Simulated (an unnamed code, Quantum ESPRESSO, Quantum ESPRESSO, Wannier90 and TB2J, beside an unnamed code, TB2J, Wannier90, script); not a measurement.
# MnAs: exchange couplings from Wannier functions

How far can couplings from a Wannier model of MnAs be trusted?

Program: Quantum ESPRESSO, Wannier90 and TB2J, beside the unnamed code. Level of theory: PBE, plane waves, collinear spins. Results are calculated unless marked as measured.

This account leaves out most program logs.

The database entry behind the starting cell differs from later determinations by our own check (0.1 to 0.3 % short, probably kX units), so it need not match the best structure at ambient conditions.

In doubt: couplings from runs with rigid moments are approximate, which bears on exchange couplings and what follows from them.

## 1. The starting structure

The structure is hexagonal, space group P6_3/mmc (No. 194). The conventional cell has a = 3.710 Å, b = 3.710 Å, c = 5.691 Å, α = 90.00°, β = 90.00°, γ = 120.00°. Nearest to Mn lie 6 As at 2.57 Å and 2 Mn at 2.85 Å. Nearest to As lie 6 Mn at 2.57 Å. Farther neighbours are not listed.

The cell is taken from the Crystallography Open Database. 

## 2. Self-consistent run

Isotropic couplings come from the two spin channels of a collinear state, so this run has no spin–orbit coupling. It also sets the energy scale for the windows.

Starting order: parallel moments.

File scf.in:

```
&control
  calculation = 'scf', prefix = 'w', outdir = './tmp', pseudo_dir = './pseudo'
/
&system
  ibrav = 0, nat = 4, ntyp = 2
  ecutwfc = 72
  occupations = 'smearing', smearing = 'fd', degauss = 0.003675
  nbnd = 47
  nspin = 2
  starting_magnetization(1) = 0.350
/
&electrons
  conv_thr = 1e-09, mixing_beta = 0.4, mixing_mode = 'plain', electron_maxstep = 100
/
CELL_PARAMETERS angstrom
 3.71000000 0.00000000 0.00000000
 -1.85500000 3.21295425 0.00000000
 0.00000000 0.00000000 5.69100000
ATOMIC_SPECIES
 Mn 1.0 Mn.upf
 As 1.0 As.upf
ATOMIC_POSITIONS crystal
 Mn 0.00000000 0.00000000 0.00000000
 Mn 0.00000000 0.00000000 0.50000000
 As 0.33333333 0.66666667 0.25000000
 As 0.66666667 0.33333333 0.75000000
K_POINTS automatic
 5 5 3 0 0 0
```

On the command line:

```sh
$ OMP_NUM_THREADS=1 mpirun -n 2 pw.x -nk 2 -in scf.in > scf.out
```

This step gave:

- Fermi energy: 13.44 eV
- magnetization: 6.74 μB
- absolute magnetization: 7.38 μB

Spin moment in the sphere by atom:

```tsv
atom	spin moment in the sphere (μB)
Mn1	3.34
Mn2	3.34
As3	-0.10
As4	-0.10
```

The run ends ferromagnetic, in the typed pattern.

## 3. States on the Wannier mesh

This interface needs every point of a uniform mesh, without symmetry, and many empty states for the outer window.

File nscf.in:

```
&control
  calculation = 'nscf', prefix = 'w', outdir = './tmp', pseudo_dir = './pseudo', verbosity = 'low'
/
&system
  ibrav = 0, nat = 4, ntyp = 2
  ecutwfc = 72
  occupations = 'smearing', smearing = 'fd', degauss = 0.003675
  nbnd = 72
  nspin = 2
  starting_magnetization(1) = 0.350
  nosym = .true., noinv = .true.
/
&electrons
  conv_thr = 1e-09, mixing_beta = 0.4, mixing_mode = 'plain', electron_maxstep = 100, diago_full_acc = .true.
/
CELL_PARAMETERS angstrom
 3.71000000 0.00000000 0.00000000
 -1.85500000 3.21295425 0.00000000
 0.00000000 0.00000000 5.69100000
ATOMIC_SPECIES
 Mn 1.0 Mn.upf
 As 1.0 As.upf
ATOMIC_POSITIONS crystal
 Mn 0.00000000 0.00000000 0.00000000
 Mn 0.00000000 0.00000000 0.50000000
 As 0.33333333 0.66666667 0.25000000
 As 0.66666667 0.33333333 0.75000000
K_POINTS crystal
48
 0.0000000000 0.0000000000 0.0000000000 0.02083333
 0.0000000000 0.0000000000 0.3333333333 0.02083333
 0.0000000000 0.0000000000 0.6666666667 0.02083333
 ... (the rest of the uniform mesh)
```

On the command line:

```sh
$ OMP_NUM_THREADS=1 mpirun -n 2 pw.x -nk 2 -in nscf.in > nscf.out
```

## 4. The interface to Wannier90, spin up

Overlaps and projections are written for Wannier90; the same call with spin_component = 'down' serves the other channel.

File pw2wan.in:

```
&inputpp
  outdir = './tmp', prefix = 'w', seedname = 'w_up'
  write_mmn = .true., write_amn = .true., spin_component = 'up'
/
```

On the command line:

```sh
$ OMP_NUM_THREADS=1 mpirun -n 2 pw2wannier90.x -in pw2wan.in > pw2wannier90_up.out
```

## 5. A variant

This run tests a mistake that is easy to make.

File w_up.win:

```
num_wann = 26
num_bands = 54
exclude_bands = 1-18
dis_win_max = 44.45
dis_froz_max = 15.44
dis_num_iter = 200
dis_conv_tol = 1e-7
dis_mix_ratio = 0.8
num_iter = 0
conv_tol = 1e-6
conv_window = 4
num_print_cycles = 50
guiding_centres = true
write_hr = true
write_xyz = true
dis_froz_maximum = 20
begin projections
f=0.000000,0.000000,0.000000:s;p;d
f=0.000000,0.000000,0.500000:s;p;d
f=0.333333,0.666667,0.250000:s;p
f=0.666667,0.333333,0.750000:s;p
end projections
begin unit_cell_cart
ang
 3.71000000 0.00000000 0.00000000
 -1.85500000 3.21295425 0.00000000
 0.00000000 0.00000000 5.69100000
end unit_cell_cart
begin atoms_frac
Mn 0.00000000 0.00000000 0.00000000
Mn 0.00000000 0.00000000 0.50000000
As 0.33333333 0.66666667 0.25000000
As 0.66666667 0.33333333 0.75000000
end atoms_frac
mp_grid = 4 4 3
begin kpoints
 0.0000000000 0.0000000000 0.0000000000
 0.0000000000 0.0000000000 0.3333333333
 0.0000000000 0.0000000000 0.6666666667
 ... (the rest of the uniform mesh)
end kpoints
```

On the command line:

```sh
$ OMP_NUM_THREADS=1 wannier90.x w_up > wannier90_bad.out
```

The run ended with an error.

The program's message: “Unrecognised keyword(s) in input file, see also output file”

A key was misspelt on purpose.

Wannier90 stops at any keyword that it doesn't know. The line has to be spelt as in its list of keywords or removed.

## 6. Wannier90, spin up

The subspace is chosen for smoothness across the zone with the frozen states kept; with no localisation steps the functions are the projections of the trial orbitals on that subspace.

w_up.win: that of step 5 with these lines changed.

```diff
@@ -15,3 +15,2 @@
 write_xyz = true
-dis_froz_maximum = 20
 begin projections
```

On the command line:

```sh
$ OMP_NUM_THREADS=1 mpirun -n 2 wannier90.x w_up > wannier90_up.out
```

Numbers from this step:

```
gauge-invariant spread : 20.28 Å²
diagonal spread        : 0.003667 Å²
off-diagonal spread    : 13.57 Å²
total spread           : 33.86 Å²
```

Interpolated by postw90 (geninterp) along a path through the zone, the model misses the run's bands near the Fermi energy by 39 meV r.m.s. (260 meV at most).

## 7. Wannier90, spin down

w_dn.win is the same file as w_up.win; the overlaps are those of the other spin channel.

On the command line:

```sh
$ OMP_NUM_THREADS=1 mpirun -n 2 wannier90.x w_dn > wannier90_dn.out
```

This step gave:

```
gauge-invariant spread : 20.68 Å²
diagonal spread        : 0.001926 Å²
off-diagonal spread    : 14.73 Å²
total spread           : 35.42 Å²
```

Interpolated by postw90 (geninterp) along a path through the zone, the model misses the run's bands near the Fermi energy by 6.5 meV r.m.s. (31 meV at most).

## 8. Couplings by TB2J, mesh 5×5×3

TB2J builds Green's functions from the two spin models and rotates the on-site exchange splitting of each magnetic atom.

On the command line:

```sh
$ OMP_NUM_THREADS=1 wann2J.py --posfile POSCAR --efermi 13.4432 --kmesh 5 5 3 --elements Mn --prefix_up w_up --prefix_down w_dn --emin -14.3 --nz 60 --rcut 8 --np 1 --output_path TB2J_results > tb2j.out
```

exchange.out, its first lines:

```text
==========================================================================================
Information:
Exchange parameters generated by TB2J 0.9.22
 Input from collinear Wannier90 data.
 Tight binding data from ./.
 Prefix of wannier function files:w_up and w_dn.
Warning: Please check if the noise level of Wannier function Hamiltonian to make sure it is much smaller than the exchange values.

Wannier90 WS interpolation: global ndegen Wigner-Seitz weights (scheme 1).

==========================================================================================
Cell (Angstrom):
3.71000000  0.00000000  0.00000000
-1.85500000  3.21295425  0.00000000
0.00000000  0.00000000  5.69100000

==========================================================================================
Atoms:
(Note: charge and magmoms only count the wannier functions.)
Atom number        x             y             z       w_charge  w_magmom
Mn1             0.00000000    0.00000000    0.00000000    7.5813    3.5005
Mn2             0.00000000    0.00000000    2.84550000    7.5813    3.5005
As1            -0.00000000    2.14196950    1.42275000    4.4195   -0.1321
As2             1.85500000    1.07098475    4.26825000    4.4195   -0.1321
Total                                                    24.0016    6.7368

==========================================================================================
Orbitals used in decomposition:
The name of the orbitals for the decomposition:
Mn1 : ['orb_1', 'orb_2', 'orb_3', 'orb_4', 'orb_5', 'orb_6', 'orb_7', 'orb_8', 'orb_9']
Mn2 : ['orb_1', 'orb_2', 'orb_3', 'orb_4', 'orb_5', 'orb_6', 'orb_7', 'orb_8', 'orb_9']

==========================================================================================
Exchange:
    i      j          R        J_iso(meV)          vector          distance(A)
----------------------------------------------------------------------------------------
   Mn1   Mn2   (  0,   0,   0) 17.6248   ( 0.000,  0.000,  2.845)  2.845
J_iso: 17.6248
Combined J tensor (meV) [J = Jiso*I + DMI_antisymmetric + Jani_symmetric]:
[[17.625  0.     0.   ]
 [ 0.    17.625  0.   ]
 [ 0.     0.    17.625]]
----------------------------------------------------------------------------------------
   Mn2   Mn1   (  0,   0,   0) 17.6248   ( 0.000,  0.000, -2.845)  2.845
J_iso: 17.6248
Combined J tensor (meV) [J = Jiso*I + DMI_antisymmetric + Jani_symmetric]:
[[17.625  0.     0.   ]
 [ 0.    17.625  0.   ]
 [ 0.     0.    17.625]]
----------------------------------------------------------------------------------------
   Mn1   Mn2   (  0,   0,  -1) 17.6248   ( 0.000,  0.000, -2.846)  2.846
J_iso: 17.6248
Combined J tensor (meV) [J = Jiso*I + DMI_antisymmetric + Jani_symmetric]:
[[17.625  0.     0.   ]
 [ 0.    17.625  0.   ]
 [ 0.     0.    17.625]]
----------------------------------------------------------------------------------------
   Mn2   Mn1   (  0,   0,   1) 17.6248   ( 0.000,  0.000,  2.846)  2.846
J_iso: 17.6248
Combined J tensor (meV) [J = Jiso*I + DMI_antisymmetric + Jani_symmetric]:
```

## 9. Couplings by TB2J, mesh 7×7×5

A finer mesh tests the convergence of the sums.

On the command line:

```sh
$ OMP_NUM_THREADS=1 wann2J.py --posfile POSCAR --efermi 13.4432 --kmesh 7 7 5 --elements Mn --prefix_up w_up --prefix_down w_dn --emin -14.3 --nz 60 --rcut 8 --np 1 --output_path TB2J_results > tb2j.out
```

From the coarser to the finer mesh the mean of the nearest shell goes from 17.6 to 24.6 meV, so these sums are not converged.

## 10. The force theorem without a model

The same theorem can be summed over the plane-wave states with the whole exchange field, which needs no model and serves as the reference.

File input.yaml:

```yaml
crystal:
  lattice:
    - [3.71, 0.0, 0.0]
    - [-1.855, 3.212954248, 0.0]
    - [0.0, 0.0, 5.691]
  atoms:
    - { symbol: Mn, position: [0.0, 0.0, 0.0], spin: 3.5 }
    - { symbol: Mn, position: [0.0, 0.0, 0.5], spin: 3.5 }
    - { symbol: As, position: [0.3333333333, 0.6666666667, 0.25] }
    - { symbol: As, position: [0.6666666667, 0.3333333333, 0.75] }
magnetization:
  spin_polarized: true
kpoints:
  mp_grid: { grid: [5, 5, 3] }
scf:
  occupations: { method: fermi_dirac, width: 0.1 }
  max_iter: 120
hamiltonian:
  xc: pbe
output:
  eigenstates:
    nscf_kmesh: { grid: [8, 8, 5] }
    top_band: c90
    exchange_couplings: { magnetic: [{ species: Mn }], moments: rigid }
```

On the command line:

```sh
$ dft run input.yaml --threads 2 --pin off --max-ram 5120MiB --backend cpu --events-out ev --progress --plain --runs-dir out
```

Run time: 19 s. Hardware: 2 threads; peak memory 0.54 GiB.

Both sets by shell (meV; means, or a range where the pairs of a shell differ clearly):

```tsv
pair	distance (Å)	pairs	TB2J	without a model
Mn-Mn	2.845	4	24.6	27.5
Mn-Mn	3.710	12	4.28	6.03
Mn-Mn	4.676	24	1.07 to 1.26	-1.18
Mn-Mn	5.691	4	-1.12 to -1.02	-3.54
Mn-Mn	6.426	12	-1.50	-0.746
Mn-Mn	6.793	24	-0.276 to -0.215	-0.716
Mn-Mn	7.028	24	0.640 to 0.717	1.15
Mn-Mn	7.420	12	0.950	0.568
```

## 11. Results

| Quantity | Value |
| --- | --- |
| J of Mn-Mn at 2.845 Å, TB2J (E = −Σ J e·e, ordered pairs) | 24.6 meV |
| J of Mn-Mn at 2.845 Å, without a model | 27.5 meV |
| r.m.s. difference over the listed pairs | 26 % of the reference |

For the strongest shell of the reference, Mn-Mn at 2.845 Å, TB2J gives 24.6 meV and the sum without a model 27.5 meV; over all listed pairs the two differ by 26 % of the reference (r.m.s.). The TB2J set misses by more than a quarter, so it isn't confirmed. TB2J takes the on-site part of the exchange splitting and leaves out spin-dependent hoppings, so its couplings hang on the Wannier functions; known faults of TB2J with misplaced Wannier centres can add to a miss. The reference is free of that choice, but its convergence in the mesh wasn't tested. Potentials (norm-conserving and PAW), meshes and smearings (0.05 and 0.1 eV) differ too, and the largest site moments are 3.34 and 3.19 μB. Both rotate rigid moments at a frozen potential, which can miss size and sign. The typed state was kept; it was not shown to be the lowest, and a real sample may order otherwise.

[Logs and program files are shortened in this print: banners, set-up blocks, solver, clock and traceback lines can be left out without a mark of their own.]

[Logs are printed without paths, hosts, clocks, repeated set-up lines and the standing remarks that a program may print on its own settings, such as how far it seeks lower states.]

[Hosts, paths, dates, database ids (printed as entryN), source tags and the programs' standing remarks are cut or masked in the printed files.]

[Where a cell is said to come from a database of computed structures, the database is the Materials Project.]

[Lattice constants of own cells that a recipe calls measured were typed without a cited source.]

[This study's Quantum ESPRESSO runs used version 7.5.]
